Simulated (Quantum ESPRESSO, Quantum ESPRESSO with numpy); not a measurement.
# Band extrema and thermoelectric coefficients of NaHO, part 5 of 5

How do electrons and holes move in NaHO? Find the band edges, their curvature and the transport coefficients against doping.

Quantum ESPRESSO 7.5; DFT PBEsol, scalar-relativistic, plane waves, GBRV ultrasoft pseudopotentials.

So far, gap on the ground-state mesh (eV): step 2 (a first look on a coarse mesh) 3.21; step 3 (relaxing the structure) 3.36. The relaxed cell has a = 3.757, c = 7.393 Å (conventional setting).

### Step 7. Effective masses

Central differences along 13 directions give the curvature at each extremum. Two step lengths are used, which the caption names.

The input, bands.in:

```
&CONTROL
  verbosity = 'high'
  calculation = 'bands'
  prefix      = 'x'
  outdir      = './tmp'
  pseudo_dir  = './pseudo'
/
&SYSTEM
  nbnd = 17
  ibrav       = 0
  nat         = 3
  ntyp        = 3
  ecutwfc     = 45.0
  ecutrho     = 270.0
  occupations = 'fixed'
/
&ELECTRONS
  diago_full_acc = .true.
  diago_thr_init = 1.0d-9
  conv_thr         = 1.0d-12
  mixing_beta      = 0.7
  electron_maxstep = 100
/
ATOMIC_SPECIES
 Na     22.9898  Na.upf
 H       1.0080  H.upf
 O      15.9990  O.upf
CELL_PARAMETERS angstrom
     1.878585722    1.084601972    2.464247076
    -1.878585722    1.084601972    2.464247076
     0.000000000   -2.169203944    2.464247076
ATOMIC_POSITIONS crystal
 Na     0.017085973   0.017085973   0.017085973
 H      0.614552942   0.614552942   0.614552942
 O      0.481566085   0.481566085   0.481566085
K_POINTS crystal
 106
   0.000000000  0.000000000  0.000000000 1
   0.002391890 -0.002391890  0.000000000 1
   0.001380958  0.001380958 -0.002761916 1
   0.003137577  0.003137577  0.003137577 1
   0.002667806 -0.000714837 -0.001952970 1
   0.000714837 -0.002667806  0.001952970 1
   0.003909923  0.000527280  0.002218602 1
  -0.000527280 -0.003909923 -0.002218602 1
      [... 98 more points cut here ...]
```

On the command line:

```console
OMP_NUM_THREADS=1 mpirun -n 4 pw.x -nk 4 -in bands.in > bands.out
```

The log of the run:

```text
[banner, memory and clock lines left out]
Program PWSCF v.7.5

     Atomic positions and unit cell read from directory:
     ./tmp/x.save/

     Message from routine setup:
     using ibrav=0 with symmetry is DISCOURAGED, use correct ibrav instead

     G-vector sticks info

     bravais-lattice index     =            0
     lattice parameter (alat)  =       6.2039  a.u.
     unit-cell volume          =     203.2982 (a.u.)^3
     number of atoms/cell      =            3
     number of atomic types    =            3
     number of electrons       =        16.00
     number of Kohn-Sham states=           17
     kinetic-energy cutoff     =      45.0000  Ry
     charge density cutoff     =     270.0000  Ry
     Exchange-correlation= SLA  PW   PSX  PSC
                           (   1   4  10   8   0   0   0)

     celldm(1)=   6.203934  celldm(2)=   0.000000  celldm(3)=   0.000000
     celldm(4)=   0.000000  celldm(5)=   0.000000  celldm(6)=   0.000000

     crystal axes: (cart. coord. in units of alat)
               a(1) = (   0.572220   0.330371   0.750613 )
               a(2) = (  -0.572220   0.330371   0.750613 )
               a(3) = (   0.000000  -0.660742   0.750613 )

     reciprocal axes: (cart. coord. in units 2 pi/alat)
               b(1) = (  0.873790  0.504483  0.444082 )
               b(2) = ( -0.873790  0.504483  0.444082 )
               b(3) = (  0.000000 -1.008966  0.444082 )

     PseudoPot. # 1 for Na read from file:
     ./pseudo/Na.upf
     Pseudo is Ultrasoft, Zval =  9.0
     Using radial grid of  819 points,  5 beta functions with:
                l(1) =   0
                l(2) =   0
                l(3) =   1
                l(4) =   1
                l(5) =   2
     Q(r) pseudized with  8 coefficients,  rinner =    1.250   1.250   1.250
                                                       1.250   1.250

     PseudoPot. # 2 for H  read from file:
     ./pseudo/H.upf
     Pseudo is Ultrasoft, Zval =  1.0
     Using radial grid of  615 points,  2 beta functions with:
                l(1) =   0
                l(2) =   0
     Q(r) pseudized with  8 coefficients,  rinner =    0.700

     PseudoPot. # 3 for O  read from file:
     ./pseudo/O.upf
     Pseudo is Ultrasoft + core correction, Zval =  6.0
     Using radial grid of  737 points,  5 beta functions with:
                l(1) =   0
                l(2) =   0
                l(3) =   1
                l(4) =   1
                l(5) =   2
     Q(r) pseudized with  8 coefficients,  rinner =    0.900   0.900   0.900
                                                       0.900   0.900

     atomic species   valence    mass     pseudopotential
     Na                9.00    22.98980     Na( 1.00)
     H                 1.00     1.00800     H ( 1.00)
     O                 6.00    15.99900     O ( 1.00)

      6 Sym. Ops. (no inversion) found

   Cartesian axes

     site n.     atom                  positions (alat units)
         1        Na     tau(   1) = (  -0.0000000  -0.0000000   0.0384749  )
         2        H      tau(   2) = (   0.0000000  -0.0000000   1.3838740  )
         3        O      tau(   3) = (   0.0000000   0.0000000   1.0844090  )

   Crystallographic axes

     site n.     atom                  positions (cryst. coord.)
         1        Na     tau(   1) = (  0.0170860  0.0170860  0.0170860  )
         2        H      tau(   2) = (  0.6145529  0.6145529  0.6145529  )
         3        O      tau(   3) = (  0.4815661  0.4815661  0.4815661  )

     number of k points=   106
                       cart. coord. in units 2pi/alat
        k(    1) = (   0.0000000   0.0000000   0.0000000), wk =   0.0188679
        k(    2) = (   0.0041800  -0.0000000   0.0000000), wk =   0.0188679
        k(    3) = (   0.0000000   0.0041800  -0.0000000), wk =   0.0188679
        k(    4) = (  -0.0000000  -0.0000000   0.0041800), wk =   0.0188679
        k(    5) = (   0.0029557   0.0029557  -0.0000000), wk =   0.0188679
        k(    6) = (   0.0029557  -0.0029557   0.0000000), wk =   0.0188679
        [...]

                       cryst. coord.
        k(    1) = (   0.0000000   0.0000000   0.0000000), wk =   0.0188679
        k(    2) = (   0.0023919  -0.0023919   0.0000000), wk =   0.0188679
        k(    3) = (   0.0013810   0.0013810  -0.0027619), wk =   0.0188679
        k(    4) = (   0.0031376   0.0031376   0.0031376), wk =   0.0188679
        k(    5) = (   0.0026678  -0.0007148  -0.0019530), wk =   0.0188679
        k(    6) = (   0.0007148  -0.0026678   0.0019530), wk =   0.0188679
        [...]

     Dense  grid:    15211 G-vectors     FFT dimensions: (  36,  36,  36)

     Smooth grid:     8275 G-vectors     FFT dimensions: (  27,  27,  27)

     Dynamical RAM for                 wfc:       0.27 MB

     Dynamical RAM for     wfc (w. buffer):       0.27 MB

     Dynamical RAM for           str. fact:       0.70 MB

     Dynamical RAM for           local pot:       0.00 MB

     Dynamical RAM for          nlocal pot:       0.44 MB

     Dynamical RAM for                qrad:       2.83 MB

     Dynamical RAM for          rho,v,vnew:       1.76 MB

     Dynamical RAM for           G-vectors:       0.93 MB

     Dynamical RAM for          h,s,v(r/c):       0.05 MB

     Dynamical RAM for          <psi|beta>:       0.01 MB

     Dynamical RAM for                 psi:       0.54 MB

     Dynamical RAM for                hpsi:       0.54 MB

     Dynamical RAM for                spsi:       0.54 MB

     Dynamical RAM for      wfcinit/wfcrot:       0.54 MB

     Dynamical RAM for           addusdens:       6.38 MB

     Check: negative core charge=   -0.000003

     The potential is recalculated from file :
     ./tmp/x.save/charge-density

     Starting wfcs are   10 randomized atomic wfcs +    7 random wfcs

     Band Structure Calculation
     Davidson diagonalization with overlap

     Computing kpt #:     1  of    27 on this pool

     Computing kpt #:     2  of    27 on this pool

     Computing kpt #:     3  of    27 on this pool

     Computing kpt #:     4  of    27 on this pool

     Computing kpt #:     5  of    27 on this pool

     Computing kpt #:     6  of    27 on this pool

     Computing kpt #:     7  of    27 on this pool

     Computing kpt #:     8  of    27 on this pool

     Computing kpt #:     9  of    27 on this pool

     Computing kpt #:    10  of    27 on this pool

     Computing kpt #:    11  of    27 on this pool

     Computing kpt #:    12  of    27 on this pool

     Computing kpt #:    13  of    27 on this pool

     Computing kpt #:    14  of    27 on this pool

     Computing kpt #:    15  of    27 on this pool

     Computing kpt #:    16  of    27 on this pool

[...]
Computing kpt #:    20  of    27 on this pool

     Computing kpt #:    21  of    27 on this pool

     Computing kpt #:    22  of    27 on this pool

     Computing kpt #:    23  of    27 on this pool

     Computing kpt #:    24  of    27 on this pool

     Computing kpt #:    25  of    27 on this pool

     Computing kpt #:    26  of    27 on this pool

     Computing kpt #:    27  of    27 on this pool

     ethr =  1.00E-09,  avg # of iterations = 18.7

     End of band structure calculation

          k = 0.0000 0.0000 0.0000 (  1047 PWs)   bands (ev):

   -46.9025 -18.9725 -18.9725 -18.9560 -15.1820  -1.3260   1.9091   1.9091
     5.2661  15.0657  15.0657  15.4698  19.5330  20.5888  20.5888  23.0173
    23.0173

          k = 0.0042-0.0000 0.0000 (  1047 PWs)   bands (ev):

   -46.9025 -18.9725 -18.9725 -18.9560 -15.1820  -1.3261   1.9086   1.9090
     5.2667  15.0619  15.0658  15.4732  19.5328  20.5887  20.5896  23.0173
    23.0178

          k = 0.0000 0.0042-0.0000 (  1047 PWs)   bands (ev):

   -46.9025 -18.9725 -18.9725 -18.9560 -15.1820  -1.3261   1.9086   1.9090
     5.2667  15.0619  15.0658  15.4732  19.5328  20.5887  20.5896  23.0173
    23.0178

          k =-0.0000-0.0000 0.0042 (  1047 PWs)   bands (ev):

   -46.9025 -18.9725 -18.9725 -18.9560 -15.1820  -1.3263   1.9090   1.9090
     5.2666  15.0659  15.0659  15.4683  19.5345  20.5876  20.5876  23.0185
    23.0185

     [... levels at further points cut ...]
          k = 0.0091-0.0091-0.0091 (  1049 PWs)   bands (ev):

   -46.9025 -18.9728 -18.9725 -18.9561 -15.1812  -1.3280   1.9042   1.9088
     5.2741  15.0329  15.0685  15.4932  19.5388  20.5727  20.6011  23.0179
    23.0325

     XML data file, pseudopotentials, collected wavefunctions
```

Wall time 3.5 s (4 MPI ranks of Arm Neoverse V2, shared host); peak memory 0.09 GiB; 14 s of CPU time.

Numbers from this step:

```
gap                             : 3.357 eV
least direct gap at the extrema : 3.357 eV
```

Principal masses from central differences at 0.008 and 0.03 1/Å; none where several bands meet, where no mass tensor could be fitted or where the gap at the point is too small for a parabola; 0.04 and 0.08 1/Å away from Γ, extrapolated to zero step, since the plane-wave count jumps with k. Band extrema:

```
      band  point  k1  k2  k3  valleys in the zone  degeneracy  E - E_VBM (eV)  direct gap there (eV)  m1 (m_e)  m2 (m_e)  m3 (m_e)  DOS mass of one valley (m_e)  conductivity mass (m_e)  non-parabolicity (1/eV)
conduction      Γ   0   0   0                    1           1           3.357                  3.357     0.407     0.407     0.476                         0.429                    0.428                        -
   valence      Γ   0   0   0                    1           2               0                  3.357         -         -         -                             -                        -                        -
```

Cartesian directions of the cell. Directional masses, by row:

```
      band  point  branch from the edge  offset from the edge (eV)  m along 100 (m_e)  m along 010 (m_e)  m along 001 (m_e)  m along 110 (m_e)  m along 101 (m_e)  m along 011 (m_e)  m along 111 (m_e)
conduction      Γ                     1                          0              0.407              0.407              0.476              0.407              0.439              0.439              0.428
   valence      Γ                     1                          0               5.79                5.7               3.71                5.8               5.34               2.58               12.2
   valence      Γ                     2                          0              0.558              0.558               3.71              0.558              0.942               1.17              0.713
```

Band alignment, in eV, zero at the valence-band maximum:

```csv
,energy (eV)
conduction Γ,3.36
valence Γ,0.00
valence Γ,0.00
```

The refined gap is 3.357 eV, within a few meV of the value on the ground-state mesh.

### Step 8. Boltzmann transport at constant relaxation time

Boltzmann transport with one relaxation time: doping only moves the chemical potential, and τ drops out of the Seebeck and Hall coefficients.

This step: DFT PBEsol, scalar-relativistic, plane waves, GBRV ultrasoft pseudopotentials (Quantum ESPRESSO with numpy post-processing).

This step gave:

| Property | Result |
| --- | --- |
| hole density-of-states mass at 300 K | 7.94 m_e, all valleys |
| electron density-of-states mass at 300 K | 0.435 m_e, all valleys; rough where light |
| gap used | 3.357 eV |

Rigid bands, constant relaxation time; rows that the mesh does not resolve are left out; y agrees with x. Transport, by row, the first 40 of 46 rows:

```csv
T (K),"doping (cm^-3, + holes)",mu - E_VBM (eV),S x (uV/K),S z (uV/K),sigma/tau x (1/(Ω m s)),sigma/tau z (1/(Ω m s)),kappa_e/tau x (W/(m K s)),kappa_e/tau z (W/(m K s)),S² sigma/tau x (W/(m K² s)),S² sigma/tau z (W/(m K² s)),"R_H, B along z (cm³/C)",Lorenz number (1e-8 V²/K²),conductivity mass (m_e),minority/majority carriers,mean S with tau ~ 1/DOS (uV/K)
300,-1.00e21,4.083,-11,-13.4,4.98e19,4.86e19,3.58e14,3.42e14,6.00e9,8.79e9,-0.0062,2.38,0.57,1.50e-69,-5.8
300,-3.00e20,3.707,-30.9,-34,1.73e19,1.59e19,1.27e14,1.14e14,1.65e10,1.84e10,-0.0209,2.43,0.502,9.80e-63,-12.6
300,-1.00e19,3.378,-196.3,-196.9,6.61e17,5.82e17,3.86e12,3.42e12,2.54e10,2.26e10,-0.626,1.95,0.444,1.00e-55,-161
300,-3.00e18,3.338,-292.7,-293.6,1.99e17,1.75e17,1.12e12,9.91e11,1.71e10,1.51e10,-2.09,1.88,0.442,1.60e-54,-251.3
300,-1.00e18,3.307,-385.1,-386.1,6.66e16,5.84e16,3.71e11,3.27e11,9.87e9,8.71e9,-6.26,1.86,0.441,1.50e-53,-341.9
300,-1.00e17,3.247,-582.5,-583.5,6.66e15,5.84e15,3.70e10,3.25e10,2.26e9,1.99e9,-62.6,1.85,0.441,1.60e-51,-538.5
300,1.00e17,0.2232,962,961.3,1.12e15,7.05e14,6.07e9,4.13e9,1.04e9,6.52e8,80.6,1.84,2.86,1.60e-51,906.1
300,1.00e18,0.1637,763.6,762.9,1.12e16,7.05e15,6.07e10,4.13e10,6.55e9,4.10e9,8.06,1.84,2.86,1.60e-53,707.7
300,3.00e18,0.1352,669,668.3,3.37e16,2.12e16,1.82e11,1.24e11,1.51e10,9.45e9,2.68,1.84,2.86,1.80e-54,613.1
300,1.00e19,0.104,565.3,564.7,1.12e17,7.05e16,6.07e11,4.13e11,3.59e10,2.25e10,0.805,1.84,2.87,1.60e-55,509.5
300,3.00e19,0.0753,470.9,470.5,3.37e17,2.11e17,1.82e12,1.24e12,7.46e10,4.67e10,0.268,1.84,2.87,1.80e-56,415.2
300,1.00e20,0.0431,368.1,368.3,1.12e18,7.00e17,6.11e12,4.13e12,1.52e11,9.50e10,0.0798,1.85,2.88,1.50e-57,312.9
300,3.00e20,0.0119,276.2,278,3.34e18,2.08e18,1.85e13,1.24e13,2.55e11,1.61e11,0.0261,1.88,2.9,1.50e-58,222.2
300,1.00e21,-0.0289,182.4,187.1,1.08e19,6.74e18,6.25e13,4.10e13,3.60e11,2.36e11,0.00748,1.95,2.97,9.50e-60,132
600,-1.00e21,4.079,-28.6,-30.7,4.93e19,4.78e19,7.09e14,6.89e14,4.03e10,4.50e10,-0.00624,2.4,0.577,9.70e-35,-12.2
600,-3.00e20,3.701,-59.6,-61.8,1.72e19,1.58e19,2.36e14,2.18e14,6.14e10,6.04e10,-0.0208,2.29,0.504,4.90e-31,-30.8
600,-1.00e20,3.517,-111.8,-113.5,6.16e18,5.52e18,7.76e13,7.04e13,7.70e10,7.12e10,-0.0625,2.11,0.474,5.10e-29,-73.7
600,-3.00e19,3.401,-193.6,-195.1,1.91e18,1.70e18,2.22e13,2.00e13,7.14e10,6.45e10,-0.209,1.95,0.461,1.60e-27,-152.6
600,-1.00e19,3.328,-280.9,-282.3,6.42e17,5.69e17,7.22e12,6.49e12,5.06e10,4.54e10,-0.626,1.88,0.456,2.00e-26,-237.9
600,-3.00e18,3.26,-381.9,-383.3,1.93e17,1.71e17,2.14e12,1.93e12,2.82e10,2.52e10,-2.09,1.86,0.455,2.50e-25,-337.7
600,-1.00e18,3.201,-475.7,-477.2,6.45e16,5.71e16,7.13e11,6.40e11,1.46e10,1.30e10,-6.26,1.85,0.454,2.30e-24,-431.2
600,-1.00e17,3.081,-673.8,-675.2,6.45e15,5.71e15,7.12e10,6.39e10,2.93e9,2.60e9,-62.6,1.85,0.454,2.30e-22,-629
600,1.00e17,0.5058,1049,1056,9.88e14,6.40e14,9.02e9,6.28e9,1.09e9,7.13e8,72.2,1.55,3.23,2.30e-22,1002
600,1.00e18,0.3867,850.3,857.2,9.88e15,6.40e15,9.02e10,6.28e10,7.14e9,4.70e9,7.22,1.55,3.23,2.30e-24,804
600,3.00e18,0.3299,755.6,762.6,2.96e16,1.92e16,2.70e11,1.88e11,1.69e10,1.12e10,2.41,1.55,3.23,2.60e-25,709.4
600,1.00e19,0.2676,651.9,658.9,9.88e16,6.40e16,9.02e11,6.28e11,4.20e10,2.78e10,0.722,1.55,3.23,2.30e-26,605.7
600,3.00e19,0.2106,557.3,564.3,2.96e17,1.92e17,2.70e12,1.88e12,9.20e10,6.11e10,0.24,1.55,3.23,2.60e-27,511.2
600,1.00e20,0.1477,453.8,460.9,9.85e17,6.38e17,9.01e12,6.27e12,2.03e11,1.36e11,0.072,1.55,3.24,2.30e-28,408.1
600,3.00e20,0.0891,360,367.2,2.94e18,1.91e18,2.70e13,1.88e13,3.81e11,2.57e11,0.0238,1.56,3.25,2.50e-29,315.2
600,1.00e21,0.0205,259,266.5,9.64e18,6.29e18,8.95e13,6.22e13,6.47e11,4.47e11,0.00702,1.57,3.31,2.00e-30,217.4
900,-1.00e21,4.073,-42.8,-46,4.90e19,4.76e19,1.03e15,1.01e15,8.99e10,1.01e11,-0.00625,2.35,0.581,5.30e-23,-19.5
900,-3.00e20,3.689,-86.8,-89.9,1.70e19,1.57e19,3.32e14,3.10e14,1.28e11,1.27e11,-0.0209,2.18,0.51,2.50e-20,-50.6
900,-1.00e20,3.494,-152,-154.7,6.03e18,5.44e18,1.08e14,9.95e13,1.39e11,1.30e11,-0.0626,2,0.483,9.20e-19,-107.2
900,-3.00e19,3.357,-242.5,-244.9,1.86e18,1.66e18,3.15e13,2.88e13,1.09e11,9.97e10,-0.209,1.9,0.472,1.80e-17,-195
900,-1.00e19,3.258,-333,-335.3,6.23e17,5.57e17,1.04e13,9.47e12,6.91e10,6.27e10,-0.627,1.86,0.469,1.90e-16,-284.5
900,-3.00e18,3.16,-435.2,-437.5,1.88e17,1.68e17,3.09e12,2.83e12,3.55e10,3.21e10,-2.09,1.84,0.467,2.30e-15,-386.3
900,-1.00e18,3.074,-529.4,-531.7,6.26e16,5.59e16,1.03e12,9.41e11,1.75e10,1.58e10,-6.27,1.84,0.467,2.10e-14,-480.4
900,-1.00e17,2.894,-727.6,-729.9,6.26e15,5.59e15,1.03e11,9.40e10,3.31e9,2.98e9,-62.7,1.84,0.467,2.10e-12,-678.6
900,1.00e17,0.809,1090,1100,8.79e14,5.91e14,1.04e10,7.64e9,1.04e9,7.15e8,71.3,1.35,3.6,2.10e-12,1055
900,1.00e18,0.6304,892.1,901.3,8.79e15,5.91e15,1.04e11,7.64e10,6.99e9,4.80e9,7.13,1.35,3.6,2.10e-14,856.7
```

Mean of the diagonal. The Seebeck coefficient by p-type doping:

```csv
p-type doping (cm^-3),300 K (μV/K),600 K (μV/K),900 K (μV/K)
1.0e17,962,1051,1094
1.0e18,763,853,895
3.0e18,669,758,800
1.0e19,565,654,697
3.0e19,471,560,602
1.0e20,368,456,498
3.0e20,277,362,404
1.0e21,184,262,301
```

Table of density of states by energy, zero at the valence-band maximum; read off at these points:

```csv
energy (eV),density of states (states/eV/cell)
-1.500,0.234
-1.250,2.47
-1.000,2.37
-0.750,3.38
-0.620,4.44
-0.500,3.49
-0.250,2.68
0.000,0.290
0.250,0
0.500,0
0.750,0
1.000,0
1.250,0
1.500,0
1.750,0
2.000,0
2.250,0
2.500,0
2.750,0
3.000,0
3.250,0
3.500,0.025
3.750,0.044
4.000,0.0615
4.250,0.0813
4.500,0.093
4.750,0.145
```

Settings: bands on 12×12×12 points, 1105 star functions (5 a point), sums on 63×63×63; no shift of the gap.

The thermal density-of-states mass of electrons, 0.43 mₑ, agrees with 0.43 mₑ from the curvature and the valley count.

### Step 9. What came out

| Item | Value |
| --- | --- |
| gap | 3.357 eV, direct |
| valence-band maximum | Γ |
| conduction-band minimum | Γ |
| electron masses (mₑ) | 0.407, 0.407, 0.476 |
| hole masses along [100], from the top branch down (mₑ) | 5.79, 0.558 |
| hole masses along [001], from the top branch down (mₑ) | 3.71, 3.71 |
| Seebeck coefficient at 300 K, n-type 1e19 cm⁻³ (x, y, z) | -196, -196, -197 µV/K |
| Seebeck coefficient at 300 K, p-type 1e19 cm⁻³ (x, y, z) | 565, 565, 565 µV/K |

**Reading.** NaHO has a direct gap of 3.36 eV at this level, from Γ to Γ, with conductivity masses of 0.43 mₑ (from the curvature) for electrons and 2.9 mₑ (thermal average) for holes. The valence top is 2-fold degenerate, so holes have several branches whose masses depend on direction. Between 1e17 and 1e18 cm⁻³ the Seebeck coefficient of holes falls by 198 µV/K, the (k/e) ln 10 = 198 µV/K a decade of a non-degenerate gas. Semilocal functionals usually give gaps that are too small, and light masses that are too light along with them. An elastic constant combination is negative: this structure is mechanically unstable.

[Launcher and loader lines and one remark on files are left out of these logs.]

[Logs are printed without paths, hosts, clocks, repeated set-up lines and the standing remarks that a program may print on its own settings, such as how far it seeks lower states.]

[Hosts, paths, dates, database ids (printed as entryN), source tags and the programs' standing remarks are cut or masked in the printed files.]
